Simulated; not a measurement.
## Charge state 0 of V_F (site 2) in CsCaF3 (Pm-3m)

Aim: the structure, spin and electronic states of V_F (site 2) in CsCaF3 (Pm-3m) with charge 0. The model is a cell of 60 host atoms with 1 F taken out.

Method: plane-wave PAW DFT, PBEsol; relaxation and single points of a defect supercell.

### 1. The structure

The cell holds 59 atoms: 12 Cs, 12 Ca and 35 F. Its edges and angles: a = 10.048 Å, b = 12.710 Å, c = 8.987 Å, α = 90.0°, β = 90.0°, γ = 108.4°. It derives from CsCaF3 (space group Pm-3m). Nearest the centre at fractional (0.667, 0.417, 0.500): Ca6 at 2.25 Å, Ca21 at 2.25 Å, F9 at 3.18 Å, F24 at 3.18 Å, Cs45 at 3.18 Å, Cs18 at 3.18 Å, F11 at 3.18 Å, F26 at 3.18 Å.

Screening for the image-charge correction: ε∞ = 2.41, ε0 = 9.75, from a response run on this crystal (DFPT, PBEsol) at that run's own cell.

The cell's shortest repeat is 9.0 Å.

The run is spin-polarised, with the moment locked to 1 μB.

### 2. Relaxation, PBEsol

Each atom starts 0.05 Å or so off its site in a random direction: a symmetric start keeps its symmetry, and would miss off-centre moves and Jahn–Teller distortions. Forces are taken at one point at (¼, ¼, ¼). The electron count is odd, so at least one spin is unpaired; this run locks the moment at 1 μB.

q0_M1.relax/input.yaml

```yaml
crystal:
  lattice:
    - [8.98746522, 4.49373261, 0.0]
    - [-8.98746522, 8.98746522, 0.0]
    - [0.0, 0.0, 8.98746522]
  atoms:
    - { symbol: Cs, position: [0.0, 0.0, 0.0] }
    - { symbol: Cs, position: [0.33333333, 0.33333333, 0.0] }
    - { symbol: Cs, position: [0.66666667, 0.16666667, 0.0] }
    - { symbol: Ca, position: [0.0, 0.25, 0.25] }
    - { symbol: Ca, position: [0.33333333, 0.08333333, 0.25] }
    - { symbol: Ca, position: [0.66666667, 0.41666667, 0.25] }
    - { symbol: F, position: [0.16666667, 0.16666667, 0.25] }
    - { symbol: F, position: [0.5, 0.0, 0.25] }
    - { symbol: F, position: [0.83333333, 0.33333333, 0.25] }
    - { symbol: F, position: [0.16666667, 0.41666667, 0.25] }
    - { symbol: F, position: [0.5, 0.25, 0.25] }
    - { symbol: F, position: [0.83333333, 0.08333333, 0.25] }
    - { symbol: F, position: [0.0, 0.25, 0.0] }
    - { symbol: F, position: [0.33333333, 0.08333333, 0.0] }
    - { symbol: F, position: [0.66666667, 0.41666667, 0.0] }
    - { symbol: Cs, position: [0.0, 0.0, 0.5] }
    - { symbol: Cs, position: [0.33333333, 0.33333333, 0.5] }
    - { symbol: Cs, position: [0.66666667, 0.16666667, 0.5] }
    - { symbol: Ca, position: [0.0, 0.25, 0.75] }
    - { symbol: Ca, position: [0.33333333, 0.08333333, 0.75] }
    - { symbol: Ca, position: [0.66666667, 0.41666667, 0.75] }
    - { symbol: F, position: [0.16666667, 0.16666667, 0.75] }
    - { symbol: F, position: [0.5, 0.0, 0.75] }
    - { symbol: F, position: [0.83333333, 0.33333333, 0.75] }
    - { symbol: F, position: [0.16666667, 0.41666667, 0.75] }
    - { symbol: F, position: [0.5, 0.25, 0.75] }
    - { symbol: F, position: [0.83333333, 0.08333333, 0.75] }
    - { symbol: F, position: [0.0, 0.25, 0.5] }
    - { symbol: F, position: [0.33333333, 0.08333333, 0.5] }
    - { symbol: Cs, position: [0.0, 0.5, 0.0] }
    - { symbol: Cs, position: [0.33333333, 0.83333333, 0.0] }
    - { symbol: Cs, position: [0.66666667, 0.66666667, 0.0] }
    - { symbol: Ca, position: [0.0, 0.75, 0.25] }
    - { symbol: Ca, position: [0.33333333, 0.58333333, 0.25] }
    - { symbol: Ca, position: [0.66666667, 0.91666667, 0.25] }
    - { symbol: F, position: [0.16666667, 0.66666667, 0.25] }
    - { symbol: F, position: [0.5, 0.5, 0.25] }
    - { symbol: F, position: [0.83333333, 0.83333333, 0.25] }
    - { symbol: F, position: [0.16666667, 0.91666667, 0.25] }
    - { symbol: F, position: [0.5, 0.75, 0.25] }
    - { symbol: F, position: [0.83333333, 0.58333333, 0.25] }
    - { symbol: F, position: [0.0, 0.75, 0.0] }
    - { symbol: F, position: [0.33333333, 0.58333333, 0.0] }
    - { symbol: F, position: [0.66666667, 0.91666667, 0.0] }
    - { symbol: Cs, position: [0.0, 0.5, 0.5] }
    - { symbol: Cs, position: [0.33333333, 0.83333333, 0.5] }
    - { symbol: Cs, position: [0.66666667, 0.66666667, 0.5] }
    - { symbol: Ca, position: [0.0, 0.75, 0.75] }
    - { symbol: Ca, position: [0.33333333, 0.58333333, 0.75] }
    - { symbol: Ca, position: [0.66666667, 0.91666667, 0.75] }
    - { symbol: F, position: [0.16666667, 0.66666667, 0.75] }
    - { symbol: F, position: [0.5, 0.5, 0.75] }
    - { symbol: F, position: [0.83333333, 0.83333333, 0.75] }
    - { symbol: F, position: [0.16666667, 0.91666667, 0.75] }
    - { symbol: F, position: [0.5, 0.75, 0.75] }
    - { symbol: F, position: [0.83333333, 0.58333333, 0.75] }
    - { symbol: F, position: [0.0, 0.75, 0.5] }
    - { symbol: F, position: [0.33333333, 0.58333333, 0.5] }
    - { symbol: F, position: [0.66666667, 0.91666667, 0.5] }
  host:
    repeats: [1, 2, 2]
    atoms:
      - { symbol: Cs, position: [0.0, 0.0, 0.0] }
      - { symbol: Cs, position: [0.33333333, 0.66666667, 0.0] }
      # ... 13 more atoms of the perfect host
basis:
  ecutwfc: 420
  xc_grid: 2
hamiltonian:
  xc: pbesol
kpoints:
  mp_grid: { grid: [1, 1, 1], shift: [0.25, 0.25, 0.25] }
magnetization:
  spin_polarized: true
  initial_magnetization: 1
  spin_locking: { lock_magnetization: hard }
scf:
  occupations: { method: fixed }
  max_iter: 80
output:
  forces: true
  charged_corrections:
    epsilon: 2.41
    static_epsilon: 9.75
    defect_position: [0.666667, 0.416667, 0.5]
relax:
  f_tol: 0.02
  max_steps: 80
  random_displacement: { amplitude: 0.05, seed: 1586 }
checkpoint:
  write: "../q0_M1.relax.run"
  compress: false
  write_wavefunctions: true
  write_every: 100000
```

The run is started by

```sh
$ dft run input.yaml --threads 4 --pin off --max-ram 7536MiB --backend cpu --events-out ev --progress --plain --runs-dir out
```

Numbers of over 12 decimals in the logs are rounded to 6 here.

The program printed:

```text
[... repeated set-up lines and file paths are left out, and long positions are rounded to six places ...]
Engine: dft, aarch64-unknown-linux-gnu
Pseudopotentials: kind: paw
Pseudopotential: Cs, paw, valence charge 9, recommended cutoff 420 eV (normal), Cs.paw
Pseudopotential: Ca, paw, valence charge 10, recommended cutoff 420 eV (normal), Ca.paw
Pseudopotential: F, paw, valence charge 7, recommended cutoff 420 eV (normal), F.paw
Functional definition: PBEsol
  exchange = pbesol_x
  correlation = pbesol_c
Crystal: 59 atoms, lattice volume = 1088.937 Å³
Basis set: ecut = 420 eV, 21293 PW (Γ), exchange–correlation on 144×180×128 points (8 copies of the dense FFT grid, shifted against one another)
Bands: 296, of which v1, the nominal top of the filled ones, is band 237 counted from 1 (236 counted from 0)
Symmetry: 1 space group operations
k-points: 1
Non-local potential: Cs, projectors of the file, l = 0: 3, l = 1: 2, l = 2: 2, l = 3: 2
Non-local potential: Ca, projectors of the file, l = 0: 3, l = 1: 2, l = 2: 2
Non-local potential: F, projectors of the file, l = 0: 2, l = 1: 2, l = 2: 1
PAW form: soft (Blöchl's): semilocal exchange-correlation on the pseudo side does not see the compensation charge
PAW frozen core: Cs, regenerated for the run's functional, and the local potential with it (the file was generated under x = pbe(κ = 0.804, μ = 0.219515), c = pbe(β = 0.066725))
PAW frozen core: Ca, regenerated for the run's functional, and the local potential with it (the file was generated under x = pbe(κ = 0.804, μ = 0.219515), c = pbe(β = 0.066725))
PAW frozen core: F, regenerated for the run's functional, and the local potential with it (the file was generated under x = pbe(κ = 0.804, μ = 0.219515), c = pbe(β = 0.066725))
PAW one-centre angular grid: Cs, 194 points (default); XC on 64 Gauss nodes
PAW one-centre angular grid: Ca, 110 points (default); XC on 64 Gauss nodes
PAW one-centre angular grid: F, 110 points (default); XC on 64 Gauss nodes
Initial density: superposition of atomic densities (chi_scale 0.1, normalization cell, long waves kept (reshape's long-wave potential 0.35 eV rms))
Starting moments: Σ|m| = 1 μB on 59 of 59 sites
Initial wavefunctions: pseudopotential atomic-orbital guess
Functional: x = pbesol(κ = 0.804, μ = 0.123457), c = pbesol(β = 0.046)
SCF iter   1: F=—  HF=-116759.626983 eV  |F-HF|=—  |Δ(HF+E_count)|=         —  Δρ=9.70e-2 (↑9.70e-2 ↓9.61e-2)  dr2=3.76e2  dr2_m=5.77e-2  M=1.000 μB ∫|m|=1.084 μB  β_m=0.30  ethr=3.10e-3  ⟨swp⟩=13.0  Hψ=2632  notcnv=0  defer=114
preconditioner: auto → Resta (q_TF=auto, 2.374 Å⁻¹)  ε∞=4.1  [insulator: Δε(μ)=0.378 eV  Ē_g=11.992 eV  n_scr=240 (ndim 8)  ℏωp=21.1 eV  f_vac=0.000  ε∞_Penn≈4.1]
spin=Collinear: Resta preconditioning applied to the charge; magnetization (m = ρ↑ − ρ↓) channel mixes plain (no charge-response kernel on spin).
SCF iter   2: F=—  HF=-116681.904512 eV  |F-HF|=—  |Δ(HF+E_count)|=    7.77e1  Δρ=1.87e-2 (↑1.87e-2 ↓1.83e-2)  dr2=2.52e1  dr2_m=4.12e-2  M=1.000 μB ∫|m|=1.066 μB  β_m=0.33  ethr=3.10e-3  ⟨swp⟩=7.5  Hψ=1356  notcnv=0  defer=115
SCF iter   3: F=—  HF=-116676.657392 eV  |F-HF|=—  |Δ(HF+E_count)|=    5.25e0  Δρ=1.13e-2 (↑1.11e-2 ↓1.13e-2)  dr2=9.02e0  dr2_m=1.76e-2  M=1.000 μB ∫|m|=1.049 μB  β_m=0.65  ethr=3.10e-3  ⟨swp⟩=3.5  Hψ=861  notcnv=0  defer=114
SCF iter   4: F=—  HF=-116674.060547 eV  |F-HF|=—  |Δ(HF+E_count)|=    2.60e0  Δρ=4.43e-3 (↑4.32e-3 ↓4.43e-3)  dr2=5.86e-1  dr2_m=2.79e-4  M=1.000 μB ∫|m|=1.017 μB  β_m=0.67  ethr=1.91e-3  ⟨swp⟩=4.5  Hψ=1145  notcnv=0  defer=115
SCF iter   5: F=—  HF=-116674.024581 eV  |F-HF|=—  |Δ(HF+E_count)|=   3.60e-2  Δρ=1.99e-3 (↑1.99e-3 ↓1.99e-3)  dr2=1.25e-1  dr2_m=7.71e-5  M=1.000 μB ∫|m|=1.015 μB  β_m=0.66  ethr=1.24e-4  ⟨swp⟩=4.5  Hψ=1065  notcnv=0  defer=115
SCF iter   6: F=—  HF=-116674.041477 eV  |F-HF|=—  |Δ(HF+E_count)|=   1.69e-2  Δρ=3.90e-4 (↑3.86e-4 ↓3.90e-4)  dr2=7.78e-3  dr2_m=1.21e-5  M=1.000 μB ∫|m|=1.014 μB  β_m=0.83  ethr=2.64e-5  ⟨swp⟩=5.0  Hψ=929  notcnv=0  defer=115
SCF iter   7: F=—  HF=-116674.052588 eV  |F-HF|=—  |Δ(HF+E_count)|=   1.11e-2  Δρ=1.08e-4 (↑1.03e-4 ↓1.08e-4)  dr2=4.81e-4  dr2_m=1.58e-6  M=1.000 μB ∫|m|=1.014 μB  β_m=0.88  ethr=1.64e-6  ⟨swp⟩=4.0  Hψ=981  notcnv=0  defer=115
SCF iter   8: F=—  HF=-116674.052772 eV  |F-HF|=—  |Δ(HF+E_count)|=   1.84e-4  Δρ=6.14e-5 (↑6.11e-5 ↓6.14e-5)  dr2=1.09e-4  dr2_m=1.01e-7  M=1.000 μB ∫|m|=1.014 μB  β_m=0.80  ethr=1.02e-7  ⟨swp⟩=3.0  Hψ=963  notcnv=0  defer=115
SCF iter   9: F=—  HF=-116674.052767 eV  |F-HF|=—  |Δ(HF+E_count)|=   5.50e-6  Δρ=2.77e-5 (↑2.77e-5 ↓2.76e-5)  dr2=2.34e-5  dr2_m=3.15e-8  M=1.000 μB ∫|m|=1.014 μB  β_m=0.77  ethr=2.30e-8  ⟨swp⟩=2.0  Hψ=916  notcnv=0  defer=115
SCF iter  10: F=-116674.052767 eV  HF=-116674.052767 eV  |F-HF|=2.91e-7  |Δ(HF+E_count)|=   8.33e-7  Δρ=7.85e-6 (↑7.85e-6 ↓7.65e-6)  dr2=2.50e-6  dr2_m=2.51e-9  M=1.000 μB ∫|m|=1.014 μB  ethr=2.11e-9  ⟨swp⟩=3.0  Hψ=1499  notcnv=0
SCF 1 converged in 10 iterations: F = -116674.052767 eV  dr2 = 2.50e-6
  greatest PAW one-centre occupation: 0.996 electrons in one spin orbital (limit 2), on the Ca atom at site 20 (counted from 0), in its partial waves of l = 0
relax step   1: F+E_penalty+E_count = -116674.05276708 eV  Δ(F+E_penalty+E_count) = +0.000e0 eV  max|allowed force component| = 7.507e-1 eV/Å  Δτ_max = 0.0000 Å  (10 SCF iters, dr2 threshold 1.00e-5 eV, accepted)
[... the SCF cycles and remarks between the steps are left out from here to the last step ...]
relax step   2: F+E_penalty+E_count = -116674.25793567 eV  Δ(F+E_penalty+E_count) = -2.052e-1 eV  max|allowed force component| = 2.903e-1 eV/Å  Δτ_max = 0.1755 Å  (6 SCF iters, dr2 threshold 3.52e-5 eV, accepted)
relax step   3: F+E_penalty+E_count = -116674.41207190 eV  Δ(F+E_penalty+E_count) = -1.541e-1 eV  max|allowed force component| = 2.971e-2 eV/Å  Δτ_max = 0.1080 Å  (7 SCF iters, dr2 threshold 5.27e-6 eV, accepted)
SCF iter   1: F=—  HF=-116674.413428 eV  |F-HF|=—  |Δ(HF+E_count)|=         —  Δρ=4.91e-4 (↑4.91e-4 ↓4.69e-4)  dr2=5.47e-3  dr2_m=4.86e-6  M=1.000 μB ∫|m|=1.013 μB  β_m=0.30  ethr=1.82e-5  ⟨swp⟩=5.0  Hψ=1068  notcnv=0  defer=115
SCF iter   2: F=—  HF=-116674.412330 eV  |F-HF|=—  |Δ(HF+E_count)|=   1.10e-3  Δρ=3.31e-4 (↑3.31e-4 ↓3.16e-4)  dr2=2.55e-3  dr2_m=2.38e-6  M=1.000 μB ∫|m|=1.013 μB  β_m=0.61  ethr=1.16e-6  ⟨swp⟩=1.5  Hψ=633  notcnv=0  defer=115
SCF iter   3: F=—  HF=-116674.411428 eV  |F-HF|=—  |Δ(HF+E_count)|=   9.01e-4  Δρ=3.91e-5 (↑3.79e-5 ↓3.91e-5)  dr2=2.29e-5  dr2_m=7.62e-8  M=1.000 μB ∫|m|=1.013 μB  β_m=0.74  ethr=5.40e-7  ⟨swp⟩=2.0  Hψ=931  notcnv=0  defer=115
SCF iter   4: F=—  HF=-116674.413416 eV  |F-HF|=—  |Δ(HF+E_count)|=   1.99e-3  Δρ=1.57e-5 (↑1.57e-5 ↓1.56e-5)  dr2=8.01e-6  dr2_m=9.47e-9  M=1.000 μB ∫|m|=1.013 μB  β_m=0.69  ethr=4.85e-9  ⟨swp⟩=2.0  Hψ=934  notcnv=0  defer=113
SCF iter   5: F=—  HF=-116674.413415 eV  |F-HF|=—  |Δ(HF+E_count)|=   9.73e-7  Δρ=4.52e-6 (↑4.47e-6 ↓4.52e-6)  dr2=1.22e-6  dr2_m=2.25e-9  M=1.000 μB ∫|m|=1.013 μB  β_m=0.73  ethr=1.69e-9  ⟨swp⟩=2.0  Hψ=928  notcnv=0  defer=113
SCF iter   6: F=—  HF=-116674.413416 eV  |F-HF|=—  |Δ(HF+E_count)|=   5.57e-8  Δρ=1.88e-6 (↑1.88e-6 ↓1.86e-6)  dr2=1.27e-7  dr2_m=3.93e-10  M=1.000 μB ∫|m|=1.013 μB  β_m=0.87  ethr=2.58e-10  ⟨swp⟩=2.0  Hψ=840  notcnv=0  defer=113
SCF iter   7: F=-116674.413416 eV  HF=-116674.413416 eV  |F-HF|=9.31e-10  |Δ(HF+E_count)|=   5.75e-8  Δρ=3.76e-7 (↑3.76e-7 ↓3.76e-7)  dr2=8.37e-9  dr2_m=2.93e-11  M=1.000 μB ∫|m|=1.013 μB  ethr=2.11e-11  ⟨swp⟩=3.5  Hψ=1463  notcnv=0
SCF 4 converged in 7 iterations: F = -116674.413416 eV  dr2 = 8.37e-9
relax step   4: F+E_penalty+E_count = -116674.41341556 eV  Δ(F+E_penalty+E_count) = -1.344e-3 eV  max|allowed force component| = 4.400e-3 eV/Å  Δτ_max = 0.0113 Å  (7 SCF iters, accepted)
NSCF: frozen V_eff on 1 k-points
the band table was solved once a step of the walk had ended and its energy, with any forces and stress, was formed, with the checks that follow a solve (2731 applications of the Hamiltonian). They found nothing against the state; [...]
SCF converged after 7 iterations
Stability checked in part: among states of this total moment the steps that led to this state did not find it unstable. No probe was made; neither looks for a lower state of another moment (fixed_total_moment; see scf.lower_state_search)
Magnetization: 1.0000 μB (237.0000 up, 236.0000 down)
Absolute magnetization: 1.0135 μB (∫|ρ↑−ρ↓|, with the PAW one-centre terms)
Spin contamination: 0.0006 ħ² per cell (⟨S²⟩ above its minimum at these occupations)
Per-site moments (μB) at R_I (Å): [(4.629553891957713e-5, 1.306338), (0.000379689, 1.305426), (0.000369175, 1.306407), [... 56 left out ...]
Free energy (F): -116674.413416 eV
Harris-Foulkes:  -116674.413416 eV  (|F-HF|=9.31e-10)
Internal energy: -116674.413416 eV  (E = F + TS)
E sigma→0 (E₀):  -116674.413416 eV
Fermi energy:    8.229084 (↑ 8.229084, ↓ 2.601494) eV
--- Per-component energies (eV) ---
  E_band       = -2965.864058
  E_kinetic    = 12299.983162
  E_local      = -34160.106245  (includes V_loc(G=0)·N_el)
  E_nonlocal   = 3729.709477
  E_hartree    = 12829.158279
  E_xc         = -6490.420691
  E_vxc        = -7154.321307  (∫ρ·V_xc dr)
  E_paw        = -76619.664562  (= ΣΔE_a)
  E_vpaw       = -3339.517782  (= ΣTr[D̂ρ^β])
  E_aug_tail   = 0.071151  (compensation charges beyond the density's cutoff)
  E_ewald      = -28267.784932
  E_core_change = 4.640945  (= ΣΔE_core)
  E_smearing   = -0.000000  (= −TS)
  E_closure    = -0.000000  (closes the sum)
  Σ components = -116674.413416   (vs F -116674.413416, Δ=0.00e0)
--- Forces (eV/Å), atoms counted from 1 ---
  atom   1  Cs    -0.00061225     0.00083664     0.00053118
  atom   2  Cs     0.00051357     0.00112235     0.00019982
  [... 3 atoms left out ...]
  atom   6  Ca    -0.00051816     0.00024533     0.00227654
  [... 2 atoms left out ...]
  atom   9  F      0.00209614    -0.00031613    -0.00032538
  [... 1 atom left out ...]
  atom  11  F      0.00108006    -0.00287210    -0.00077627
  [... 9 atoms left out ...]
  atom  21  Ca     0.00015709     0.00069980    -0.00298742
  [... 2 atoms left out ...]
  atom  24  F      0.00208833    -0.00071889     0.00021091
  [... 1 atom left out ...]
  atom  26  F      0.00097667    -0.00336726     0.00027280
  [... 14 atoms left out ...]
  atom  41  F      0.00016327     0.00282528    -0.00199003
  [... 3 atoms left out ...]
  atom  45  Cs     0.00047346     0.00008535    -0.00005433
  [... 1 atom left out ...]
  atom  47  Cs     0.00108207    -0.00124211     0.00018900
  [... 8 atoms left out ...]
  atom  56  F     -0.00118790     0.00412104     0.00096173
  [... 3 atoms left out ...]
  max |Σ_I F_I| component: 7.59e-5 eV/Å
--- Band table (eV) ---
  k-point 0 ↑: bands = ["-32.8234", "-32.8207", "-32.7246", "-32.7219", [... 288 left out ...] "12.3876", "12.3967", "12.4295", "12.5168"]
  k-point 0 ↓: bands = ["-32.7809", "-32.7782", "-32.7245", "-32.7217", [... 288 left out ...] "12.4022", "12.4397", "12.4694", "12.5294"]
--- Relaxed structure (4 steps of the walk, 4 accepted, 0 SCFs on fresh bases) ---
  F+E_penalty+E_count = -116674.41341556 eV   max|allowed force component| = 4.400e-3 eV/Å
  atoms:
    - { symbol: Cs, position: [0.000524, 2.6533527153764188e-5, -0.000160] }
    - { symbol: Cs, position: [0.332708, 0.333106, -0.000125] }
    [... 3 atoms left out ...]
    - { symbol: Ca, position: [0.666940, 0.416720, 0.247895] }
    [... 2 atoms left out ...]
    - { symbol: F, position: [0.833140, 0.333598, 0.247804] }
    [... 1 atom left out ...]
    - { symbol: F, position: [0.500372, 0.250400, 0.248019] }
    [... 9 atoms left out ...]
    - { symbol: Ca, position: [0.666938, 0.416738, 0.751998] }
    [... 2 atoms left out ...]
    - { symbol: F, position: [0.833059, 0.333539, 0.752052] }
    [... 1 atom left out ...]
    - { symbol: F, position: [0.500359, 0.250443, 0.751709] }
    [... 14 atoms left out ...]
    - { symbol: F, position: [0.833469, 0.583057, 0.248353] }
    [... 3 atoms left out ...]
    - { symbol: Cs, position: [0.005584, 0.501513, 0.499818] }
    [... 1 atom left out ...]
    - { symbol: Cs, position: [0.667140, 0.670713, 0.499869] }
    [... 8 atoms left out ...]
    - { symbol: F, position: [0.833511, 0.583031, 0.751713] }
    [... 3 atoms left out ...]
```

Wall time 1.9 min (4 threads of Arm Neoverse V2, shared host); peak memory 3.4 GiB.

Step by step:

```tsv
step	energy less that of the first step (eV)	largest force component (eV/Å)
1	0.0000	0.7507
2	-0.2052	0.2903
3	-0.3593	0.0297
4	-0.3606	0.0044
```

The atoms that moved most (Å, from the sites as typed, ahead of the random displacement, the mean shift of all atoms taken out):

```tsv
atom	dx	dy	dz	length
Cs45	0.035	0.037	-0.001	0.051
Cs17	-0.034	-0.037	0.000	0.050
Cs18	0.034	-0.037	0.000	0.050
Cs47	-0.034	0.036	0.000	0.050
F58	0.014	0.016	0.000	0.022
F28	-0.015	-0.015	0.000	0.021
F24	-0.006	-0.001	0.019	0.020
F9	-0.006	0.000	-0.019	0.020
```

The largest force component ends at 0.0044 eV/Å, within the tolerance of 0.02 eV/Å. The energy fell by 0.36 eV, counted from the randomly displaced start.

Neighbours of the ideal centre at the end:

```tsv
atom	distance (Å)
Ca21	2.265
Ca6	2.266
F52	3.184
F26	3.184
F37	3.185
F11	3.186
F41	3.187
F56	3.187
F24	3.188
F9	3.189
Cs17	3.225
Cs18	3.227
Cs47	3.227
Cs45	3.231
```

(Part 1 of 2 ends here.)

[Logs are printed without paths, hosts, clocks, repeated set-up lines and the standing remarks that a program may print on its own settings, such as how far it seeks lower states.]

[Hosts, paths, dates, database ids (printed as entryN), source tags and the programs' standing remarks are cut or masked in the printed files.]

[A defect's name tells the site on which it was built; relaxed atoms can leave that site.]

[For some hosts the program warned that the k-mesh of the response run may be too coarse for force constants and the static dielectric constant; such warnings are not shown here.]
